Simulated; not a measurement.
# Charge state 0 of H_i (antibonding, by N) in Ca3Al2N4 (C2/c), part 2 of 2

Aim: the structure, spin and electronic states of H_i (antibonding, by N) in Ca3Al2N4 (C2/c) with charge 0. The model is a cell of 72 host atoms with 1 H put in.

Plane-wave PAW DFT, PBEsol and LDA; relaxation and single points of a defect supercell.

So far. Step 3 (Levels and charges at this geometry): Under PBEsol at the first k-point of a 2×2×2 shifted mesh, the highest filled state is spin up, spread over 15 of 73 atoms, and the lowest empty one, 0.34 eV above it, is spin down, spread over 46 of 73 atoms.

## 3. Levels and charges at this geometry (continued)

Electrostatic potential energy in the ac plane at fractional y = 0.600, through the centre, with atoms of Ca and Al and N and H within 0.45 Å of it. With pseudopotentials it is smooth inside the atoms' cores, unlike the true potential.

Ten even steps from '_' (-35 eV) to '@' (12 eV), each cell a mean:
```
@@%%##====++##%%%%++..__..++%%@@@@@@@@@@@@%%%%@@@@@@@@@@
@@%%**..____::**%%%%##**++**%%@@@@@@@@@@@@@@%%%%@@@@@@@@
@@@@%%++..____--##@@@@@@@@@@@@@@@@@@@@@@@@@@@@@@@@@@@@@@
@@@@@@%%##++==++##@@@@@@%%%%@@@@@@@@@@@@@@@@@@%%##%%@@@@
@@%%%%@@@@@@%%%%%%@@@@@@%%**##@@@@@@@@@@@@@@@@==__..++@@
%%######%%%%%%@@@@%%######%%%%@@@@@@%%%%%%@@@@##::__..**
@@%%****####++++%%%%****##**##@@@@@@%%%%%%%%@@@@%%****%%
@@@@%%####%%%%####@@####@@@@**##@@@@@@@@%%%%%%%%%%##%%%%
%%@@@@@@@@@@@@@@@@@@@@##**##****%%@@@@@@@@@@@@@@%%##**##
%%@@@@@@@@@@@@@@%%%%%%%%%%%%%%%%@@@@@@@@@@@@@@@@%%######
@@@@@@@@@@@@@@%%**==--++%%@@@@@@@@@@@@@@@@@@@@@@++--++%%
@@@@%%%%%%@@@@%%**::____--##@@@@@@@@@@@@@@@@@@@@%%**++##
@@%%**====**%%%%%%**--..::**%%@@@@@@@@@@%%%%%%@@@@@@@@@@
@@%%**..____::##%%%%%%##**##%%@@@@@@@@@@@@@@%%%%@@@@@@@@
@@@@%%==______==##@@@@@@@@%%%%@@@@@@@@@@@@@@@@@@@@@@@@@@
@@@@@@%%##====++%%@@@@@@@@%%****%%@@@@@@@@@@@@%%##%%@@@@
@@%%%%@@@@@@%%%%%%@@@@@@%%%%%%##%%@@@@@@@@@@@@++....++@@
%%######%%%%%%@@@@%%%%##%%%%@@@@@@@@@@@@@@@@@@%%::____++
@@%%****####++++%%%%********##@@@@@@@@@@@@@@@@@@%%**++##
@@@@%%####%%##**##%%####@@@@**##@@@@@@@@@@@@@@%%####%%%%
%%@@@@@@@@@@@@@@@@@@@@##**##****%%@@@@@@@@@@@@@@%%****##
%%@@@@@@@@@@@@@@%%%%%%%%%%%%##%%@@@@@@@@@@@@@@@@%%######
@@@@@@@@@@@@@@%%##++==**%%@@@@@@@@@@@@@@@@@@@@@@**--++%%
@@@@%%%%%%@@@@%%**::____--##@@@@@@@@@@@@@@@@@@@@%%**++##
```
Columns run along a (9.9 Å; values clipped at the 3rd and 97th percentile), rows up along c (13.3 Å). Atoms in or near the plane, at fractional coordinates: Ca at (0.17, 0.43), Ca at (0.17, 0.93), Ca at (0.39, 0.47), Ca at (0.40, 0.96), Al at (0.46, 0.16), Al at (0.45, 0.66), N at (0.90, 0.28), N at (0.89, 0.79), H at (0.53, 0.35).

Valence density in the ac plane at fractional y = 0.600, through the centre, with atoms of Ca and Al and N and H within 0.45 Å of it. It is the smooth field of the valence electrons, not physical close to the nuclei.

Ten steps, logarithmic in the rise over the least value, from '0' (0.0 e/Å³) to '9' (5.1 e/Å³), each cell a mean:
```
4357763126898631111111113444
2258998522466521000011111122
0136999742234321000012332210
1112577642345543100013466532
3222334322346664321113578875
4323566543334554322222368886
4323567764322343322222235666
3222346665421122211111223344
2211223444332333210001234332
2111111233322344321002356654
3211111257764334432101357875
4322211258997422332111235776
4357763125787521111111123444
2368998511345421110011111122
0137999732233332211012232210
1112577632344554321112456542
3222334322345555421112478875
5333455543334544321112368887
5333567764322333210011235676
3322346665421122110001123344
2211223444332233210001234332
2111111223222344321001356654
3211111246653334432101357775
4322211258997423332111235776
```
Columns run along a (9.9 Å), rows up along c (13.3 Å). Atoms in or near the plane, at fractional coordinates: Ca at (0.17, 0.43), Ca at (0.17, 0.93), Ca at (0.39, 0.47), Ca at (0.40, 0.96), Al at (0.46, 0.16), Al at (0.45, 0.66), N at (0.90, 0.28), N at (0.89, 0.79), H at (0.53, 0.35).

## 4. Single point on the relaxed structure, LDA

LDA on the same structure is run to see how far the result rests on the functional, though not on the errors that semilocal functionals share; the sampling changes too, to one point at (¼, ¼, ¼), so differences hold both changes.

The sampling is now one point at (¼, ¼, ¼).

Contents of q0_M1.lda/input.yaml:

```yaml
crystal:
  checkpoint: "../q0_M1.relax.run"
  host: checkpoint
basis:
  ecutwfc: 420
  xc_grid: 2
hamiltonian:
  xc: lda
  pseudopotentials: { kind: paw, paw: { folder: soft_1 }, xc_functional: pbe }
kpoints:
  mp_grid: { grid: [1, 1, 1], shift: [0.25, 0.25, 0.25] }
magnetization:
  spin_polarized: true
  initial_magnetization: 1
  spin_locking: { lock_magnetization: hard }
scf:
  occupations: { method: fermi_dirac, width: 0.01 }
  max_iter: 100
output:
  forces: true
  eigenvalues: true
  charged_corrections:
    epsilon: [[5.63, 0.0, 0.04], [0.0, 5.68, 0.0], [0.04, 0.0, 5.48]]
    static_epsilon: [[16.38, 0.0, -0.46], [0.0, 16.13, 0.0], [-0.46, 0.0, 22.65]]
    defect_position: [0.416075, 0.600323, 0.369555]
checkpoint:
  write: "../q0_M1.lda.run"
  compress: false
  write_wavefunctions: false
  write_every: 100000
```

The run is started by

```sh
dft run input.yaml --threads 4 --pin off --max-ram 7536MiB --backend cpu --events-out ev --progress --plain --runs-dir out
```

It took 42 s on 4 threads of Arm Neoverse V2, shared host; peak memory 2.8 GiB.

Under LDA at one point at (¼, ¼, ¼) the largest force component on this structure is 0.18 eV/Å, so it isn't at rest in these settings. Filled and empty levels lie 0.24 eV apart, against 0.36 eV under PBEsol at the same k-points.

The atoms' spheres hold 0.30 of the 1 μB, none over 0.04 μB.

From the caveats of place-levels on the PBEsol run of this state at a 2×2×2 shifted mesh, each cut to its opening words:

- charge 0 (1 μB): its displacements don't fall off away from the defect: farther atoms stand 0.017 Å off the host's places

## 5. Outcome

```
charge                                                                 : 0
total moment                                                           : 1.00 μB, locked in the input
energy gained in the first finished relaxation of this state as set up : 3.08 eV, from the start as set up
largest displacement from the places given at the start (PBEsol)       : 1.08 Å
neighbours of H73 (PBEsol)                                             : N 1.09, Ca 2.23, Ca 2.27, Ca 2.28, Al 2.49, Al 2.57 Å
highest filled state at the first k-point                              : spin up, spread over 15 of 73 atoms
lowest empty state at the first k-point                                : 0.34 eV above it, spin down, spread over 46 of 73 atoms
largest contact hyperfine coupling                                     : 38 MHz (14N, N41)
```

At charge 0 the cell relaxes by 3.08 eV from its start (a figure that depends in part on that start) in its first finished relaxation; after the last one (PBEsol) atoms stand up to 1.08 Å from the places given at the start; at the first k-point the highest filled state is spread over 15 of 73 atoms and the lowest empty one lies 0.34 eV above it. place-levels (PBEsol) holds charge 0 at 1 μB, and puts (+1/0) at 2.32 eV (no change of the lowest state) and (0/−1) at 0.71 eV (no change of the lowest state) above the valence top, with a gap of 2.49 eV. The energy fell by 3.084 eV from the randomly displaced start; against the sites as typed, H73 ends farthest off, by 1.08 Å, once the mean shift is taken out. H73 ends 1.08 Å from where it was put, so the defect's name tells the start alone. Under PBEsol at a 2×2×2 shifted mesh the largest force component on this structure is 0.10 eV/Å, so it isn't at rest in these settings. What this leaves open: PBEsol makes the gap too small and tends to spread out bound carriers; force components of up to 0.10 eV/Å remain in a run at the final settings.

[Logs are printed without paths, hosts, clocks, repeated set-up lines and the standing remarks that a program may print on its own settings, such as how far it seeks lower states.]

[Hosts, paths, dates, database ids (printed as entryN), source tags and the programs' standing remarks are cut or masked in the printed files.]

[A defect's name tells the site on which it was built; relaxed atoms can leave that site.]

[For some hosts the program warned that the k-mesh of the response run may be too coarse for force constants and the static dielectric constant; such warnings are not shown here.]
